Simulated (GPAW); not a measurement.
# RbS3F (model structure): what the settings do to the optical spectrum, part 2 of 2

How far do the settings move the optical read-outs of RbS3F (model structure)? The cell was made here by substitution or stacking, whether or not such a phase is known. It was built so: All Cl replaced by F and O replaced by S in the R3m structure of RbClO3. The cell given below was relaxed beforehand with the unnamed code.

GPAW 26.7.0; DFT, RPBE, plane-wave PAW (GPAW data sets), scalar-relativistic, RPA, optical limit.

So far, electronic dielectric constant ε∞, mean over x, y and z (by symmetry where fewer were run): step 4 (dielectric function, RPA) 2.34.

**7. Broadening, 0.5 eV (continued)**

The runs together. Im ε against photon energy; read off at these points:

| photon energy (eV) | base run | broadening, 0.5 eV |
| --- | --- | --- |
| 0.00 | 0 | 0 |
| 0.50 | 0.0113 | 0.0274 |
| 1.00 | 0.0248 | 0.0599 |
| 1.50 | 0.0448 | 0.106 |
| 2.00 | 0.0914 | 0.182 |
| 2.50 | 0.159 | 0.326 |
| 3.00 | 0.547 | 0.661 |
| 3.50 | 1.06 | 1.15 |
| 4.00 | 2.66 | 1.93 |
| 4.38 | 3.06 | 2.24 |
| 4.50 | 3.00 | 2.22 |
| 5.00 | 1.86 | 1.66 |
| 5.50 | 0.725 | 1.01 |
| 6.00 | 0.667 | 0.831 |
| 6.50 | 0.878 | 0.870 |
| 7.00 | 0.894 | 0.903 |
| 7.50 | 0.928 | 0.947 |
| 8.00 | 1.11 | 1.000 |
| 8.50 | 0.897 | 0.968 |
| 9.00 | 1.12 | 1.07 |
| 9.50 | 1.18 | 1.16 |
| 10.00 | 1.40 | 1.27 |

ε∞ along x goes from 2.61 to 2.60 and the main peak goes from 4.38 to 4.39 eV.

**8. Long-range kernel, α = 0.1 with scissors of 1 eV**

The long-range kernel −α/q² adds an attraction of electron and hole with one typed parameter; it suits continuum excitons, not bound series.

This step: DFT, RPBE, plane-wave PAW (GPAW data sets), scalar-relativistic, linear-response TDDFT with the long-range kernel, α = 0.1, optical limit (GPAW 26.7.0).

Contents of df.py:

```python
from gpaw.response.df import DielectricFunction

df = DielectricFunction('full.gpw', frequencies={'type': 'nonlinear', 'domega0': 0.03, 'omega2': 8},
                        ecut=50,
                        eta=0.2,
                        nbands=46,
                        eshift=1,
                        txt='df.txt')
for direction in ['x']:
    df.get_dielectric_function(xc='LR0.1', direction=direction, filename=f'df_{direction}.csv')
```

Run with:

```bash
$ OMP_NUM_THREADS=1 python df.py
```

Numbers of over 12 decimals in the logs are rounded to 6 here.

The program printed:

```text
Using integrator: PointIntegrator
NonLinearFrequencyDescriptor(from 0.000 to 41.700 eV, 441 points)
Nonperiodic BCs:  [False False False]
Using integrator: PointIntegrator
NonLinearFrequencyDescriptor(from 0.000 to 41.700 eV, 441 points)
Nonperiodic BCs:  [False False False]

Calculating chi0 body with:
    Ground state adapter containing:
    Number of spins: 1
    Number of kpoints: 216
    Number of irreducible kpoints: 68
    Number of completely occupied states: 17
    Number of partially occupied states: 17

    Linear response parametrization:
    q_c: [0.0, 0.0, 0.0]
[...]
Calculating chi0 optical extensions with:
    Ground state adapter containing:
    Number of spins: 1
    Number of kpoints: 216
    Number of irreducible kpoints: 68
    Number of completely occupied states: 17
    Number of partially occupied states: 17

    Linear response parametrization:
    Number of frequency points: 441
    Planewave cutoff: 50.0
    Number of bands: 46
    Number of planewaves: 161
    Broadening (eta): 0.2
Integrating chi0 head and wings.

Symmetries of q_c:
    Direct symmetries (Uq -> q): 2
    Indirect symmetries (TUq -> q): 2
In total 4 allowed symmetries.

68 groups of equivalent kpoints. 68.518519% reduction.

Integral kind: spectral function wings
```

Read-outs, printed or worked out from the files:

```
electronic dielectric constant ε∞ along x                 : 2.421
main peak of Im epsilon, first axis                       : 5.183 eV
centre of weight of the strongest loss peak in the window : 6.240 eV
```

The runs together. Table of Im ε by photon energy; read off at these points:

| photon energy (eV) | base run | long-range kernel, α = 0.1 with scissors of 1 eV |
| --- | --- | --- |
| 0.000 | 0 | 0 |
| 0.250 | 0.00551 | 0.00308 |
| 0.500 | 0.0113 | 0.00623 |
| 0.750 | 0.0175 | 0.00956 |
| 1.000 | 0.0248 | 0.0131 |
| 1.250 | 0.0335 | 0.0171 |
| 1.500 | 0.0448 | 0.0217 |
| 1.750 | 0.0618 | 0.0270 |
| 2.000 | 0.0914 | 0.0334 |
| 2.250 | 0.118 | 0.0416 |
| 2.500 | 0.159 | 0.0526 |
| 2.750 | 0.269 | 0.0696 |
| 3.000 | 0.547 | 0.0997 |
| 3.250 | 0.918 | 0.127 |
| 3.500 | 1.06 | 0.169 |
| 3.750 | 1.39 | 0.285 |
| 4.000 | 2.66 | 0.575 |
| 4.250 | 3.04 | 0.962 |
| 4.380 | 3.06 | 1.10 |
| 4.500 | 3.00 | 1.11 |
| 4.750 | 2.71 | 1.46 |
| 5.000 | 1.86 | 2.79 |
| 5.173 | 1.27 | 3.14 |
| 5.250 | 1.08 | 3.13 |
| 5.500 | 0.725 | 3.05 |
| 5.750 | 0.662 | 2.72 |
| 6.000 | 0.667 | 1.85 |
| 6.250 | 0.718 | 1.08 |
| 6.500 | 0.878 | 0.730 |
| 6.750 | 0.918 | 0.670 |
| 7.000 | 0.894 | 0.677 |
| 7.250 | 0.861 | 0.729 |
| 7.500 | 0.928 | 0.894 |
| 7.750 | 1.08 | 0.939 |
| 8.000 | 1.11 | 0.914 |
| 8.250 | 0.937 | 0.879 |
| 8.500 | 0.897 | 0.947 |
| 8.750 | 0.918 | 1.10 |
| 9.000 | 1.12 | 1.13 |
| 9.250 | 1.21 | 0.956 |
| 9.500 | 1.18 | 0.912 |
| 9.750 | 1.25 | 0.929 |
| 10.000 | 1.40 | 1.13 |
| 10.250 | 1.46 | 1.23 |

ε∞ along x goes from 2.61 to 2.42 and the main peak goes from 4.38 to 5.18 eV. Kernel and scissors change together here, so their effects are mixed.

**9. Result**

Missteps, static runs and runs along another axis are left out of this table.

The series side by side:

| no. | run | electronic dielectric constant ε∞ along x | main peak of Im epsilon, first axis (eV) |
| --- | --- | --- | --- |
| 1 | dielectric function, RPA | 2.607 | 4.377 |
| 2 | broadening, 0.5 eV | 2.596 | 4.393 |
| 3 | long-range kernel, α = 0.1 with scissors of 1 eV | 2.421 | 5.183 |

**10. What came out**

- electronic dielectric constant ε∞, mean over x, y and z (by symmetry where fewer were run) (RPA): 2.34
- main peak of Im epsilon, first axis: 4.38 eV

In words: ε∞, missteps apart, moves most in “long-range kernel, α = 0.1 with scissors of 1 eV, E ∥ x” (-7 %) and “local-field cutoff, 15 eV, E ∥ z” (+2 %). It changes by under 1 % in “broadening, 0.5 eV, E ∥ x”. On the mesh the gap is 1.88 eV and the least direct gap 1.88 eV. Across the runs of step 9 the electronic dielectric constant ε∞ along x runs from 2.42 (long-range kernel, α = 0.1 with scissors of 1 eV) to 2.61 (dielectric function, RPA). In the base spectrum excitons and phonon-assisted transitions are missing; RPBE gaps are as a rule too small, which pulls the onset down and ε∞ up. Long-range and bootstrap kernels model the attraction of electron and hole only roughly. The sum runs over mesh points, so small or evenly spaced maxima can still be ripples of the mesh. The curves end at 10 eV, about where the summed bands run out. In this version of GPAW the matrix elements of the optical limit are incomplete, which can lower ε − 1 by up to a tenth where first-row anions or d states rule, and shift it by more in d metals. Besides steps told in other documents, this task had 2 runs with a known fault of program or setting; those not told in a step above aren't shown.

[Machine, clock and banner lines and Python warnings are left out of the logs.]

[Logs are printed without paths, hosts, clocks, repeated set-up lines and the standing remarks that a program may print on its own settings, such as how far it seeks lower states.]

[Hosts, paths, dates, database ids (printed as entryN), source tags and the programs' standing remarks are cut or masked in the printed files.]
